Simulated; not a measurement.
# Sb2Te2O (model structure): optical spectrum from first principles, part 2 of 3

Aim: the dielectric function of Sb2Te2O (model structure), and the optical constants that follow from it. The structure is a model built here, which may or may not match a known phase. It was built so: All Bi replaced by Sb and S replaced by O in the R-3m structure of Bi2Te2S.

DFT, PBE, plane-wave PAW, default files, scalar-relativistic, independent-particle optical response without local fields.

So far: Starting point; Relaxation. The relaxed cell has a = 4.030, c = 29.730 Å (conventional setting).

**3. Ground state and bands**

The self-consistent density comes first; it also tells whether there is a gap, which decides the occupations and the need for a Drude term.

This step: DFT, PBE, plane-wave PAW, default files, scalar-relativistic, ground state.

input.yaml reads:

```yaml
crystal:
  lattice:
    - [2.0147715486, 1.1632288941, 9.9098473079]
    - [-2.0147715486, 1.1632288941, 9.9098473079]
    - [0.0, -2.3264577936, 9.9098473073]
  atoms:
    - { symbol: Te, position: [0.7706930068, 0.7706930068, 0.7706930068] }
    - { symbol: Te, position: [0.2293069932, 0.2293069932, 0.2293069932] }
    - { symbol: Sb, position: [0.3765175846, 0.3765175846, 0.3765175846] }
    - { symbol: Sb, position: [0.6234824154, 0.6234824154, 0.6234824154] }
    - { symbol: O, position: [0.0, 0.0, 0.0] }
kpoints:
  mp_grid: { grid: [7, 7, 7] }
  band_path:
    path:
      - [[0.0, 0.0, 0.0], [0.5, 0.0, 0.0], [0.5, 0.17585222, -0.17585222]]
      - [[0.82414778, 0.5, 0.17585222], [0.5, 0.5, 0.5], [0.0, 0.0, 0.0], [0.33792611, 0.0, -0.33792611]]
      - [[0.66207389, 0.33792611, 0.0], [0.5, 0.5, 0.0], [0.66207389, 0.66207389, 0.17585222], [0.5, 0.5, 0.5]]
      - [[0.5, 0.0, 0.0], [0.82414778, 0.33792611, 0.33792611]]
    npoints: 7
scf:
  occupations: { method: fermi_dirac, width: 0.05 }
  n_extra_bands: 9
hamiltonian:
  xc: pbe
  pseudopotentials: { kind: paw }
output:
  forces: true
  stress: true
  populations: true
  write_bands: true
  write_density: true
  write_potential: true
  elf: true
  volumetric_format: npy
```

Run with:

```bash
dft run input.yaml --threads 2 --pin off --max-ram 5120MiB --backend cpu --events-out ev --progress --plain --runs-dir out
```

Numbers of over 12 decimals in the logs are rounded to 6 here.

The log of the run:

```text
[...]
Crystal: 5 atoms, lattice volume = 139.351 Å³
Basis set: ecut = 420 eV, 2745 PW (Γ), FFT grids on a1−a2, a2, −a2+a3, exchange–correlation on 54×144×54 points (8 copies of the dense FFT grid, shifted against one another)
Bands: 43, of which v1, the nominal top of the filled ones, is band 34 counted from 1 (33 counted from 0)
Symmetry: 12 space group operations
[...]
k-points: 44 of 343
[...]
SCF iter   1: F=—  HF=-27495.249273 eV  |F-HF|=—  |Δ(HF+E_count)|=         —  Δρ=2.61e-3  dr2=1.38e-2  ethr=1.77e-3  ⟨swp⟩=8.2  Hψ=8506  notcnv=0  defer=29
[...]
SCF iter   9: F=-27495.247715 eV  HF=-27495.247715 eV  |F-HF|=7.59e-9  |Δ(HF+E_count)|=   3.67e-8  Δρ=2.43e-6  dr2=1.78e-8  ethr=1.47e-10  ⟨swp⟩=16.1  Hψ=13224  notcnv=0
SCF 1 converged in 9 iterations: F = -27495.247715 eV  dr2 = 1.78e-8
[...]
NSCF: frozen V_eff on 67 k-points
SCF converged after 9 iterations
Free energy (F): -27495.247715 eV
[...]
Internal energy: -27495.247672 eV  (E = F + TS)
E sigma→0 (E₀):  -27495.247694 eV
Entropy (-TS):   -0.000042 eV (-0.008 meV/atom)
Fermi energy:    8.666478 eV
[...]
--- Forces (eV/Å), atoms counted from 1 ---
  atom   1  Te    -0.00000000     0.00000000    -0.00002403
  atom   2  Te     0.00000000    -0.00000000     0.00002403
  atom   3  Sb    -0.00000000     0.00000000    -0.00029005
  atom   4  Sb     0.00000000    -0.00000000     0.00029005
  atom   5  O     -0.00000000     0.00000000    -0.00000000
  max |Σ_I F_I| component: 4.21e-30 eV/Å
--- Stress (GPa, compression-positive) ---
       -0.000123       0.000000      -0.000000
        0.000000      -0.000123      -0.000000
       -0.000000      -0.000000       0.022421
  P = ⅓ Tr σ = 0.0074 GPa (0.074 kbar)
--- Band table (eV; the first three rows and the last of 44) ---
  k-point 0: bands = [... 30 lower, 7.4898, 7.8983, 7.8983, 8.4299, 9.0660, 9.9871, 9.9871, 11.3582, ... 5 higher]
  k-point 1: bands = [... 30 lower, 7.0366, 7.3682, 7.5693, 8.0015, 9.9646, 10.4014, 10.7747, 11.1091, ... 5 higher]
  k-point 2: bands = [... 30 lower, 6.7954, 6.8612, 7.3605, 7.7348, 9.1558, 10.9866, 11.0445, 11.5586, ... 5 higher]
  k-point 43: bands = [... 30 lower, 7.3030, 7.3132, 7.6489, 7.9906, 9.8340, 10.3360, 10.3501, 11.3635, ... 5 higher]
--- Löwdin populations: 5 sites ---
  site symbol       q [e]
     0     Te     16.0834
     1     Te     16.0834
     2     Sb     14.3978
     3     Sb     14.3978
     4      O      6.7988
  spilling = 0.003512 (of n_electrons = 68.000000)
```

Wall time 16 s (2 threads of Arm Neoverse V1, shared host); peak memory 0.57 GiB.

Numbers from this step:

* free energy: -27495.2477 eV
* Fermi energy: 8.666 eV
* gap by band count: 0.5879 eV
* electrons: 68
* symmetry operations: 12
* pressure: 0.007392 GPa
* volume: 139.4 Å³
* gap on the path: 0.5397 eV
* least direct gap on the path: 0.6361 eV

There is a gap, 0.54 eV on the path, so no carriers' term is needed. The cell is left with a pressure of 0.0 GPa after its relaxation.

The electronic bands at the labelled points (eV, zero at the Fermi level; v1 is the highest filled band, c1 the lowest empty one):

```
          point     v4     v3     v2     v1    c1    c2    c3    c4
              Γ  -1.18  -0.77  -0.77  -0.24  0.40  1.32  1.32  2.69
0.43 of the way  -1.60  -1.58  -1.22  -1.18  0.97  2.08  2.51  2.67
              L  -2.30  -1.93  -1.46  -0.90  0.67  1.61  2.61  2.81
0.57 of the way  -2.50  -2.05  -1.87  -0.95  1.49  1.86  2.03  2.75
             B1  -2.50  -2.12  -1.20  -0.98  0.68  2.12  2.54  2.65
      jump to B  -2.50  -2.12  -1.20  -0.98  0.68  2.12  2.54  2.65
0.43 of the way  -2.01  -1.78  -1.21  -1.16  1.39  2.11  2.22  3.01
              Z  -1.14  -1.06  -0.82  -0.82  0.99  1.41  1.41  2.67
0.57 of the way  -1.16  -0.79  -0.79  -0.60  0.70  1.35  1.35  2.68
              Γ  -1.18  -0.77  -0.77  -0.24  0.40  1.32  1.32  2.69
0.43 of the way  -2.27  -1.58  -1.12  -0.79  1.11  1.66  2.75  2.81
              X  -2.64  -2.12  -1.19  -1.00  0.68  2.17  2.35  2.83
      jump to Q  -2.64  -2.12  -1.19  -1.00  0.68  2.17  2.35  2.83
0.43 of the way  -2.74  -1.75  -1.62  -0.68  1.09  2.23  2.31  2.48
              F  -2.20  -1.88  -1.59  -1.13  1.31  1.84  2.23  2.89
0.43 of the way  -2.21  -1.86  -1.58  -1.13  1.27  1.83  2.26  2.83
             P1  -2.23  -1.81  -1.55  -1.12  1.12  1.79  2.36  2.74
0.57 of the way  -1.58  -1.51  -1.16  -0.81  0.81  1.93  2.11  2.76
              Z  -1.14  -1.06  -0.82  -0.82  0.99  1.41  1.41  2.67
      jump to L  -2.30  -1.93  -1.46  -0.90  0.67  1.61  2.61  2.81
0.43 of the way  -2.29  -1.86  -1.48  -0.99  0.80  1.65  2.64  2.67
              P  -2.23  -1.81  -1.55  -1.12  1.12  1.79  2.36  2.74
```

ELF in the ac plane of the cell as run, not the conventional one, at fractional y = 0.000, with atoms of O within 0.2 Å of it. It is the smooth field of the valence electrons, not physical close to the nuclei.

Ten even steps from '_' (0.02) to '@' (0.81), each cell a mean:
```
####@@%%--____..--++**####++::____::====--::..______--##@@
@@%%%%@@##--____..==**####%%##==..__..::::::..________::##
++@@@@@@@@##::__..::++**####%%%%**::____________________..
..==##@@@@@@**::__..--++########%%##==..__________________
____::++##%%##==....::==**##****##%%%%**::________________
..____..--++**++::....::==**##******##%%##::________......
--::..____..::--::....::--++####**++**##%%%%==______..::--
++++==::..............::--==++####**++++##%%%%==____..--==
******++==--::::........::--==++####**++++**%%%%==..__::==
**######**++==--::::::....::--==++####**++++**%%%%==____--
--##%%######**++==----::::..::====++**####****##%%%%==..__
..==%%%%##****##**++====--::..::--==++**####****##%%%%==__
__..++%%%%##****####**++==--::..::----==++**##****##%%##--
--__..++%%%%******####**++==--::....::----==++**######%%**
++::__..++%%%%**++++**####++==--::......::::::--++**######
++--..__..++%%%%**++++**####++==--::............::--++****
==--::______==%%%%##++++**####++--::....::::........::--==
::::..________==%%%%##**++**##**==--::..::--==--..____..::
__....__________--##%%%%******##**==::....--**##**--..____
__________________::**%%%%##****##**--....::++%%@@%%++::__
..____________________==##%%%%####**++::..__::##@@@@@@%%==
++..__________......____::**%%%%####**==::____--%%@@@@@@@@
@@##::______....::--::..__..--**######++--..____--%%@@##%%
**@@##::______..--==++++--..__::==****++==::______--%%@@**
```
Atoms in or near the plane, at fractional coordinates: O at (0.00, 0.00).

Valence density in the ac plane of the cell as run, not the conventional one, at fractional y = 0.000, with atoms of O within 0.2 Å of it. It is the smooth field of the valence electrons, not physical close to the nuclei.

Ten steps, logarithmic in the rise over the least value, from '_' (0.0 e/Å³) to '@' (6.7 e/Å³), each cell a mean:
```
@@@@%%++::..__......::::....________........________::==%%
##@@@@##==::........::::::::....______________________..==
--**%%%%##==::......::::------::..______________________..
..::==****++==::......::--======--::..____________________
__..::--==++==--::....::::--======--::..__________________
____....::--==--::::..::::--====++++==--..________________
..........::::--::::::::::::--==++++++==--::__________....
..............::::::::::::::----==++**++++--::..________..
..::::::::....::::::::..::::::----==++****++--::..______..
..::------::::::::::::....::::::----==++++++++--::..______
__..::--------::::::::::....::::::------==++++==--::..____
__..::--======----::::::::::..::::::::----========--::..__
____..::--==++====------::::::..::::::::::----====----::..
______..::====++++==------::::::....::::::::::--------::..
..______..::==++++++++==----::::::....::::::::::::::::::::
....______..::==++****++==----::::::::::::::......::::::::
....________..::--++++++++==--::::::::::::::::............
....____________::--==++++====--::::::::::----::::........
__________________..--==++++==----::....::--======::....__
____________________..::--======--::::....::--++**++--::..
..____________________..::----==----::......::==**####++::
--..______________________..::------::::......::++##%%%%**
##==..________......________....::::::::....__..::++%%@@@@
@@##==::______..........________....::......____..::++%%@@
```
Atoms in or near the plane, at fractional coordinates: O at (0.00, 0.00).

(Part 2 of 3 ends here.)

[Logs are printed without paths, hosts, clocks, repeated set-up lines and the standing remarks that a program may print on its own settings, such as how far it seeks lower states.]

[Hosts, paths, dates, database ids (printed as entryN), source tags and the programs' standing remarks are cut or masked in the printed files.]
